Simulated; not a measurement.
## Grüneisen parameters and expansion of ZrO2 (Cubic zirconia, Fm-3m)

Which modes of ZrO2 (Cubic zirconia) drive its thermal expansion?

Program: an electronic-structure code. Level of theory: DFT LDA, scalar-relativistic, plane waves, PAW. Results are calculated unless marked as measured.

Most raw output is cut from this account.

The database entry behind the starting cell differs from later determinations by our own check (about 0.5 % short), so it need not match the best structure at ambient conditions.

**1. The structure**

It takes space group Fm-3m (No. 225, cubic). Conventional cell: a = 5.070 Å, b = 5.070 Å, c = 5.070 Å, α = 90.00°, β = 90.00°, γ = 90.00°. Nearest to Zr lie 8 O at 2.20 Å. Nearest to O lie 4 Zr at 2.20 Å. Farther neighbours and most contacts between anions are not listed.

**2. Probe on a coarse mesh**

A cheap single point shows whether the cell is a metal or an insulator and how far it is from rest; that sets the k-mesh and the occupations of what follows.

Contents of input.yaml:

```yaml
crystal:
  lattice:
    - [0.0, 2.535, 2.535]
    - [2.535, 0.0, 2.535]
    - [2.535, 2.535, 0.0]
  atoms:
    - { symbol: Zr, position: [0.0, 0.0, 0.0] }
    - { symbol: O, position: [0.25, 0.25, 0.25] }
    - { symbol: O, position: [0.75, 0.75, 0.75] }
kpoints:
  mp_grid: { grid: [6, 6, 6] }
hamiltonian:
  xc: lda
scf:
  occupations: { method: gaussian, width: 0.1 }
output:
  forces: true
  stress: true
  eigenvalues: true
```

The run is started by

```console
$ dft run input.yaml --threads 8 --pin off --max-ram 30720MiB --backend cpu --events-out ev --progress --plain --runs-dir out
```

Run time: 0.74 s. Hardware: 8 threads of Arm Neoverse V2, shared host; peak memory 0.29 GiB.

A gap read on the k-mesh alone can miss the band edges.

Numbers from this step:

```
pressure          : -6.681 GPa
gap on the k-mesh : 3.279 eV
volume per atom   : 10.86 Å³
```

The start is under -6.7 GPa at this level and looks like an insulator or semiconductor on this mesh.

**3. Finding the static equilibrium**

Phonons are second derivatives about a minimum, so cell and atoms are relaxed first, inside the symmetry of the start.

input.yaml, the sections that differ from step 2:

```yaml
kpoints:
  mp_grid: { grid: [8, 8, 8] }
scf:
  occupations: { method: gaussian, width: 0.02 }
output:
  forces: true
  stress: true
  eigenvalues: true
  write_density: true
  write_potential: true
  elf: true
  volumetric_format: npy
relax:
  adjacent_minimum: "off"
  f_tol: 0.005
  max_steps: 80
  cell: { stress_tol: 0.05 }
# crystal, hamiltonian: as in step 2
```

Run time: 1.5 s. Hardware: 8 threads; peak memory 0.34 GiB; 7.3 s of CPU time.

Relaxation path:

```csv
step,energy less that of the first step (eV),largest force component (eV/Å),pressure (GPa),volume (Å³)
1,0.0000,0.0000,-6.69,32.58
2,-0.0225,0.0000,1.48,31.60
3,-0.0222,0.0000,-0.05,31.78
4,-0.0223,0.0000,0.00,31.77
5*,-0.0182,0.0000,-0.22,31.77
6,-0.0184,0.0000,0.00,31.74
7*,-0.0180,0.0000,-0.01,31.74
```

Relaxation steps marked * repeat the geometry before them on a plane-wave basis chosen anew for their cell, so energy and pressure can jump there.

The run keeps the 48 symmetry operations that it works with, so distortions that break them were not tested.

```csv
"conventional cell, symmetrised",before,after,change
a (Å),5.070,5.026,-0.9 %
b (Å),5.070,5.026,-0.9 %
c (Å),5.070,5.026,-0.9 %
volume (Å³/atom),10.86,10.58,-2.6 %
```

Final coordinates:

```xyz
3
Lattice="0.0000 2.5131 2.5131 2.5131 0.0000 2.5131 2.5131 2.5131 0.0000" Properties=species:S:1:pos:R:3 pbc="T T T"
Zr    0.0000    0.0000    0.0000
O     1.2566    1.2566    1.2566
O     3.7697    3.7697    3.7697
```

This step gave:

- pressure: -0.008314 GPa
- gap on the k-mesh: 3.348 eV
- volume per atom: 10.58 Å³

Valence density in the ac plane of a cell with a along [110], b along [-110] and c along [001] of the cube at fractional y = 0.000, with atoms of Zr and O within 0.2 Å of it. It is the smooth field of the valence electrons, not physical close to the nuclei.

Ten even steps from '_' (0.0 e/Å³) to '@' (6.8 e/Å³), each cell a mean:
```
++++..__________--++++++..__________--++
--::....::::..__..----::....::::..__..--
______::**%%==..__________::**%%==..____
______::%%@@++..__________::%%@@++..____
______..==++::____________..==++::______
________....________________....________
________________________________________
________________________________________
________::::..______________::::..______
______::**%%==____________::**%%==______
______::%%@@++..__________::%%@@++..____
....__..==++::..__......__..==++::..__..
++--..__....____::==++--..__....____::==
==++::________..==++==++::________..==++
```
Columns run along a (7.1 Å), rows up along c (5.0 Å), edges of the conventional cell, whose origin can differ from the input's. Atoms in or near the plane, at fractional coordinates: Zr at (0.00, 0.00), Zr at (0.50, 0.00), O at (0.25, 0.25), O at (0.75, 0.25), O at (0.25, 0.75), O at (0.75, 0.75).

ELF in the ac plane of a cell with a along [110], b along [-110] and c along [001] of the cube at fractional y = 0.000, with atoms of Zr and O within 0.2 Å of it. It is the smooth field of the valence electrons, not physical close to the nuclei.

Ten even steps from '0' (0.02) to '9' (0.78), each cell a mean:
```
69624434976962443497
98469984699846998469
42499797234249979723
01697698300169769830
01599997200159999720
00367874100036787410
00012211000001221100
00134442000013444200
00489996200048999620
01698798300169879830
11597698211159769821
75489995367548999536
89547853898954785389
28721214952872121495
```
Columns run along a (7.1 Å), rows up along c (5.0 Å), edges of the conventional cell, whose origin can differ from the input's. Atoms in or near the plane, at fractional coordinates: Zr at (0.00, 0.00), Zr at (0.50, 0.00), O at (0.25, 0.25), O at (0.75, 0.25), O at (0.25, 0.75), O at (0.75, 0.75).

Electrostatic potential energy in the ac plane of a cell with a along [110], b along [-110] and c along [001] of the cube at fractional y = 0.000, with atoms of Zr and O within 0.2 Å of it. With pseudopotentials it is smooth inside the atoms' cores, unlike the true potential.

Values in eV, 8 rows by 16 columns, each cell a mean:
```
-52 -27   4  10   9   9 -13 -46 -52 -27   4  10   9   9 -13 -46
 -2   6   6 -24 -31  -4   9   1  -2   6   6 -24 -31  -4   9   1
 15  16  12 -15 -21   3  16  15  15  16  12 -15 -21   3  16  15
 17  17  16  15  15  16  17  17  17  17  16  15  15  16  17  17
 17  17  16  12  10  15  17  17  17  17  16  12  10  15  17  17
 13  14   8 -24 -31  -3  15  14  13  14   8 -24 -31  -3  15  14
-13   0   7 -15 -21   0   5  -9 -13   0   7 -15 -21   0   5  -9
-59 -35   2  13  14   8 -19 -55 -59 -35   2  13  14   8 -19 -55
```
Columns run along a (7.1 Å; values clipped at the 3rd and 97th percentile), rows up along c (5.0 Å), edges of the conventional cell, whose origin can differ from the input's. Atoms in or near the plane, at fractional coordinates: Zr at (0.00, 0.00), Zr at (0.50, 0.00), O at (0.25, 0.25), O at (0.75, 0.25), O at (0.25, 0.75), O at (0.75, 0.75).

The relaxation ends with a pressure of -0.01 GPa.

**4. Tight relaxation**

The thresholds are tightened for a last relaxation ahead of the phonons, and where mesh or smearing change with them the cell follows.

Contents of input.yaml:

```yaml
crystal:
  lattice:
    - [0.0, 2.513113702, 2.513113702]
    - [2.513113702, 0.0, 2.513113702]
    - [2.513113702, 2.513113702, 0.0]
  atoms:
    - { symbol: Zr, position: [0.0, 0.0, 0.0] }
    - { symbol: O, position: [0.25, 0.25, 0.25] }
    - { symbol: O, position: [0.75, 0.75, 0.75] }
kpoints:
  mp_grid: { grid: [8, 8, 8] }
hamiltonian:
  xc: lda
scf:
  occupations: { method: fixed }
output:
  forces: true
  stress: true
  eigenvalues: true
relax:
  adjacent_minimum: "off"
  f_tol: 0.001
  max_steps: 60
  cell: { stress_tol: 0.01 }
```

Elapsed: 0.51 s, on 8 threads; peak memory 0.32 GiB.

Little changed from the start: no atom moved by 0.005 Å and no cell edge by 0.1 %.

Numbers from this step:

```yaml
pressure: -0.008317 GPa
```

The residual pressure is -0.0083 GPa, small enough for phonons.

**5. Lattice dynamics at this volume, V/V0 1**

The same q-mesh and k-mesh are kept at every volume, so that much of their error can cancel in the differences.

input.yaml, the sections that differ from step 4:

```yaml
output:
  eigenvalues: true
phonons:
  method: dfpt
  dielectric: true
  rigid_motions: translations
  qmesh: [4, 4, 4]
  temperatures: { t_max: 1000, t_step: 50 }
  qpath:
    path:
      - [[0.0, 0.0, 0.0], [0.5, 0.0, 0.5], [0.625, 0.25, 0.625]]
      - [[0.375, 0.375, 0.75], [0.0, 0.0, 0.0], [0.5, 0.5, 0.5], [0.5, 0.25, 0.75], [0.5, 0.0, 0.5]]
    npoints: 10
# crystal, kpoints, hamiltonian, scf: as in step 4
# relax: removed
```

Run time: 30 s. Hardware: 8 threads; peak memory 0.99 GiB; 3.5 min of CPU time.

Numbers from this step:

| Property | Result |
| --- | --- |
| lowest frequency on the path | -190.5 cm⁻¹ |
| point group | m-3m |
| highest frequency | 692.3 cm⁻¹ |

LO-TO term included. The phonon branches at the labelled points (cm⁻¹):

```csv
point,branch 1,branch 2,branch 3,branch 4,branch 5,branch 6,branch 7,branch 8,branch 9
Γ,0,0,0,265,265,581,581,581,665
halfway,105,105,269,273,273,438,576,576,677
X,-190,139,139,320,320,360,563,563,692
halfway,-159,138,164,314,337,355,557,567,687
U,46,134,215,289,354,379,537,573,674
jump to K,46,134,215,289,354,379,537,573,674
halfway,120,125,239,266,399,491,524,586,640
Γ,0,0,0,265,265,581,581,581,665
halfway,108,108,199,333,333,539,557,557,638
L,127,127,268,410,410,516,516,516,594
halfway,132,206,230,310,355,452,497,582,643
W,95,145,258,264,264,468,468,602,667
halfway,-128,141,183,296,325,381,538,581,682
X,-190,139,139,320,320,360,563,563,692
```

Tetrahedra on 24 24 24, mean over bins of 10 cm⁻¹. Table of phonon density of states by wavenumber; read off at these points:

```csv
wavenumber (cm⁻¹),phonon density of states (1/cm⁻¹/cell)
-195,0
-175,2.4e-4
-145,4.2e-4
-125,4.4e-4
-95,4.0e-4
-75,3.2e-4
-55,2.7e-4
-25,2.8e-4
-5,3.0e-4
25,5.6e-4
45,0.0012
65,0.00235
95,0.00577
115,0.0127
135,0.0553
145,0.0188
165,0.0122
185,0.00878
215,0.00466
235,0.0124
255,0.0218
265,0.0170
275,0.0266
285,0.0223
315,0.0167
335,0.0131
355,0.0145
385,0.0112
405,0.0119
435,0.00878
455,0.0113
475,0.0046
505,0.0131
525,0.0135
555,0.0173
575,0.0476
595,0.00887
625,0.00563
645,0.0176
665,0.0206
675,0.0127
695,5.0e-4
```

The modes has structure finer than the step of the table below, so its rows give means over 25 cm⁻¹, whole bins alone (the curve runs from -195 to 723 cm⁻¹). Peaks (cm⁻¹: height): O 284.0: 0.0156, 578.4: 0.0386, 659.2: 0.0185; Zr 134.0: 0.0465, 249.4: 0.0143.

Phonopy on the run's constants, 19x19x19 mesh, Gaussian sigma 6.6 cm⁻¹. Table of modes by wavenumber; means over each step; values in 1/cm⁻¹/cell:

```csv
wavenumber (cm⁻¹),O,Zr
-175,2.9e-4,0
-150,3.7e-4,0
-125,6.4e-4,4.2e-6
-100,2.6e-4,3.5e-6
-75,4.3e-4,9.6e-6
-50,2.8e-4,7.2e-6
-25,4.8e-4,1.7e-5
0,4.3e-5,2.0e-5
25,2.1e-4,2.2e-4
50,3.9e-4,9.0e-4
75,0.00106,0.00225
100,0.00181,0.00591
125,0.00240,0.0314
150,0.00247,0.0186
175,0.00276,0.00802
200,0.00142,0.00520
225,0.00209,0.00708
250,0.00649,0.0127
275,0.0137,0.00897
300,0.0137,0.00611
325,0.0108,0.00409
350,0.0101,0.00313
375,0.0103,0.00131
400,0.0106,5.8e-4
425,0.00938,3.7e-4
450,0.00956,3.5e-4
475,0.00672,1.6e-4
500,0.0116,7.8e-5
525,0.0138,3.1e-5
550,0.0174,5.2e-5
575,0.0327,9.3e-5
600,0.00929,5.3e-5
625,0.00655,4.3e-4
650,0.0163,0.00126
675,0.0124,5.9e-4
700,0.00134,2.1e-5
```

Born charge (rows field, columns displacement) (e), principal values of the symmetric part by kind of site:

```csv
atom,atoms with these values,low,middle,high,mean
Zr1,1,5.74,5.74,5.74,5.74
O2,2,-2.87,-2.87,-2.87,-2.87
```

In full for O2:

```
-2.87  0.00  0.00
 0.00 -2.87  0.00
 0.00  0.00 -2.87
```

ε∞:

```
5.80 0.00 0.00
0.00 5.80 0.00
0.00 0.00 5.80
```

No LO-TO term. Modes at Γ, with each element's share of the kinetic energy:

```csv
mode,frequency (cm⁻¹),symmetry,Zr %,O %
1,0.0,T1u,74,26
2,0.0,T1u,74,26
3,0.0,T1u,74,26
4,265.2,T1u,26,74
5,265.2,T1u,26,74
6,265.2,T1u,26,74
7,580.9,T2g,0,100
8,580.9,T2g,0,100
9,580.9,T2g,0,100
```

Displacements in mode 4 (265.2 cm⁻¹), the largest set to 1:
```
Zr1  0.00 -0.35  0.17
O2   0.00  1.00 -0.50
O3   0.00  1.00 -0.50
```

Displacements in mode 7 (580.9 cm⁻¹), the largest set to 1:
```
Zr1  0.00  0.00  0.00
O2  -0.02 -0.03 -1.00
O3   0.02  0.03  1.00
```

The lowest solved frequency is -190 cm⁻¹, so the cell is unstable here and gives no valid free energy.

**6. Single point at a scaled cell, V/V0 1.015**

Symmetry fixes every atom, so a single point at the scaled cell gives the energy and pressure of this member.

input.yaml, the sections that differ from step 5:

```yaml
crystal:
  lattice:
    - [0.0, 2.5256169611, 2.5256169611]
    - [2.5256169611, 0.0, 2.5256169611]
    - [2.5256169611, 2.5256169611, 0.0]
  atoms:
    - { symbol: Zr, position: [0.0, 0.0, 0.0] }
    - { symbol: O, position: [0.25, 0.25, 0.25] }
    - { symbol: O, position: [0.75, 0.75, 0.75] }
output:
  forces: true
  stress: true
  eigenvalues: true
# kpoints, hamiltonian, scf: as in step 5
# phonons: removed
```

Run time: 0.8 s. Hardware: 8 threads; peak memory 0.3 GiB.

This step gave:

- pressure: -3.922 GPa
- gap on the k-mesh: 3.309 eV
- volume per atom: 10.74 Å³

At this level the gap is 3.31 eV on the k-mesh of the self-consistent run, which can miss the band edges.

**7. Phonons, V/V0 1.015**

Phonons at this volume give one point of F(V, T); meshes stay fixed along the series.

input.yaml, the sections that differ from step 6:

```yaml
output:
  eigenvalues: true
phonons:
  method: dfpt
  dielectric: true
  rigid_motions: translations
  qmesh: [4, 4, 4]
  temperatures: { t_max: 1000, t_step: 50 }
  qpath:
    path:
      - [[0.0, 0.0, 0.0], [0.5, 0.0, 0.5], [0.625, 0.25, 0.625]]
      - [[0.375, 0.375, 0.75], [0.0, 0.0, 0.0], [0.5, 0.5, 0.5], [0.5, 0.25, 0.75], [0.5, 0.0, 0.5]]
    npoints: 10
# crystal, kpoints, hamiltonian, scf: as in step 6
```

It took 30 s on 8 threads; peak memory 0.99 GiB; 3.6 min of CPU time.

LO-TO term included. Phonon branches along the path, in cm⁻¹:

```csv
point,branch 1,branch 2,branch 3,branch 4,branch 5,branch 6,branch 7,branch 8,branch 9
Γ,0,0,0,248,248,568,568,568,653
halfway,101,101,256,256,264,425,563,563,665
X,-202,131,131,306,306,354,551,551,680
halfway,-173,129,156,300,323,349,544,554,674
U,-58,126,207,275,347,366,525,562,661
jump to K,-58,126,207,275,347,366,525,562,661
halfway,116,120,233,249,386,479,511,574,628
Γ,0,0,0,248,248,568,568,568,653
halfway,105,105,193,318,318,527,544,544,627
L,121,121,256,397,397,504,504,508,582
halfway,125,198,217,297,345,442,485,570,631
W,58,136,243,256,256,457,457,590,654
halfway,-146,133,176,282,316,371,525,569,670
X,-202,131,131,306,306,354,551,551,680
```

The lowest solved frequency is -202 cm⁻¹, so the cell is unstable here and gives no valid free energy. The highest zone-centre mode (no LO–TO term) moved by -2.2 % for a volume change of +1.5 %.

**8. A cell at another volume, V/V0 0.985**

The cell differs from the one that the last finished run ended in (a 3.572 → 3.536 Å, b 3.572 → 3.536 Å, c 3.572 → 3.536 Å).

input.yaml, the sections that differ from step 7:

```yaml
crystal:
  lattice:
    - [0.0, 2.5004847768, 2.5004847768]
    - [2.5004847768, 0.0, 2.5004847768]
    - [2.5004847768, 2.5004847768, 0.0]
  atoms:
    - { symbol: Zr, position: [0.0, 0.0, 0.0] }
    - { symbol: O, position: [0.25, 0.25, 0.25] }
    - { symbol: O, position: [0.75, 0.75, 0.75] }
output:
  forces: true
  stress: true
  eigenvalues: true
# kpoints, hamiltonian, scf: as in step 7
# phonons: removed
```

Run time: 0.29 s. Hardware: 8 threads; peak memory 0.3 GiB.

The run ends at a pressure of 4.23 GPa.

**9. Lattice dynamics at this volume, V/V0 0.985**

input.yaml, the sections that differ from step 8:

```yaml
output:
  eigenvalues: true
phonons:
  method: dfpt
  dielectric: true
  rigid_motions: translations
  qmesh: [4, 4, 4]
  temperatures: { t_max: 1000, t_step: 50 }
  qpath:
    path:
      - [[0.0, 0.0, 0.0], [0.5, 0.0, 0.5], [0.625, 0.25, 0.625]]
      - [[0.375, 0.375, 0.75], [0.0, 0.0, 0.0], [0.5, 0.5, 0.5], [0.5, 0.25, 0.75], [0.5, 0.0, 0.5]]
    npoints: 10
# crystal, kpoints, hamiltonian, scf: as in step 8
```

Wall time 30 s (8 threads); peak memory 0.97 GiB; 3.5 min of CPU time.

LO-TO term included. The phonon branches at the labelled points (cm⁻¹):

```csv
point,branch 1,branch 2,branch 3,branch 4,branch 5,branch 6,branch 7,branch 8,branch 9
Γ,0,0,0,282,282,594,594,594,677
halfway,108,108,274,289,289,450,589,589,690
X,-177,147,147,334,334,366,576,576,705
halfway,-141,145,172,328,350,361,570,579,700
U,89,141,222,302,361,392,550,586,686
jump to K,89,141,222,302,361,392,550,586,686
halfway,124,130,245,282,413,503,537,599,652
Γ,0,0,0,282,282,594,594,594,677
halfway,112,112,205,347,347,551,570,570,650
L,133,133,280,423,423,524,529,529,606
halfway,139,213,243,324,366,464,510,594,656
W,123,153,271,271,274,480,480,614,680
halfway,-104,149,190,311,334,392,550,594,695
X,-177,147,147,334,334,366,576,576,705
```

The lowest solved frequency is -177 cm⁻¹, so the cell is unstable here and gives no valid free energy. The highest zone-centre mode (no LO–TO term) moved by +2.3 % for a volume change of -1.5 %.

**10. Single point at a scaled cell, V/V0 1.03**

Contents of input.yaml:

```yaml
crystal:
  lattice:
    - [0.0, 2.5379976342, 2.5379976342]
    - [2.5379976342, 0.0, 2.5379976342]
    - [2.5379976342, 2.5379976342, 0.0]
  atoms:
    - { symbol: Zr, position: [0.0, 0.0, 0.0] }
    - { symbol: O, position: [0.25, 0.25, 0.25] }
    - { symbol: O, position: [0.75, 0.75, 0.75] }
kpoints:
  mp_grid: { grid: [8, 8, 8] }
hamiltonian:
  xc: lda
scf:
  occupations: { method: fixed }
output:
  forces: true
  stress: true
  eigenvalues: true
  write_density: true
  write_potential: true
  elf: true
  volumetric_format: npy
```

Elapsed: 0.35 s, on 8 threads; peak memory 0.31 GiB.

The run ends at a pressure of -7.54 GPa.

**11. Phonons, V/V0 1.03**

input.yaml, the sections that differ from step 10:

```yaml
output:
  eigenvalues: true
phonons:
  method: dfpt
  dielectric: true
  rigid_motions: translations
  qmesh: [4, 4, 4]
  temperatures: { t_max: 1000, t_step: 50 }
  qpath:
    path:
      - [[0.0, 0.0, 0.0], [0.5, 0.0, 0.5], [0.625, 0.25, 0.625]]
      - [[0.375, 0.375, 0.75], [0.0, 0.0, 0.0], [0.5, 0.5, 0.5], [0.5, 0.25, 0.75], [0.5, 0.0, 0.5]]
    npoints: 10
# crystal, kpoints, hamiltonian, scf: as in step 10
```

Run time: 30 s. Hardware: 8 threads; peak memory 1 GiB.

LO-TO term included. Phonon branches along the path, in cm⁻¹:

```csv
point,branch 1,branch 2,branch 3,branch 4,branch 5,branch 6,branch 7,branch 8,branch 9
Γ,0,0,0,231,231,555,555,555,641
halfway,97,97,240,240,260,413,551,551,653
X,-213,122,122,293,293,347,539,539,668
halfway,-186,120,148,286,310,343,533,543,662
U,-92,117,199,260,341,353,513,550,649
jump to K,-92,117,199,260,341,353,513,550,649
halfway,111,114,227,232,374,468,499,562,616
Γ,0,0,0,231,231,555,555,555,641
halfway,101,101,186,304,304,516,531,531,616
L,114,114,243,384,384,492,492,500,571
halfway,117,190,203,285,335,431,473,559,619
W,-44,127,227,248,248,446,446,578,642
halfway,-162,124,168,268,306,362,514,557,657
X,-213,122,122,293,293,347,539,539,668
```

The lowest solved frequency is -213 cm⁻¹, so the cell is unstable here and gives no valid free energy. The highest zone-centre mode (no LO–TO term) moved by -4.4 % for a volume change of +3.0 %.

(Continued in part 2 of 2.)

[Logs are printed without paths, hosts, clocks, repeated set-up lines and the standing remarks that a program may print on its own settings, such as how far it seeks lower states.]

[Hosts, paths, dates, database ids (printed as entryN), source tags and the programs' standing remarks are cut or masked in the printed files.]

[A step with changed settings may run another functional than the one named; its input shows which.]

[Of the runs on displaced cells, only some may be shown.]
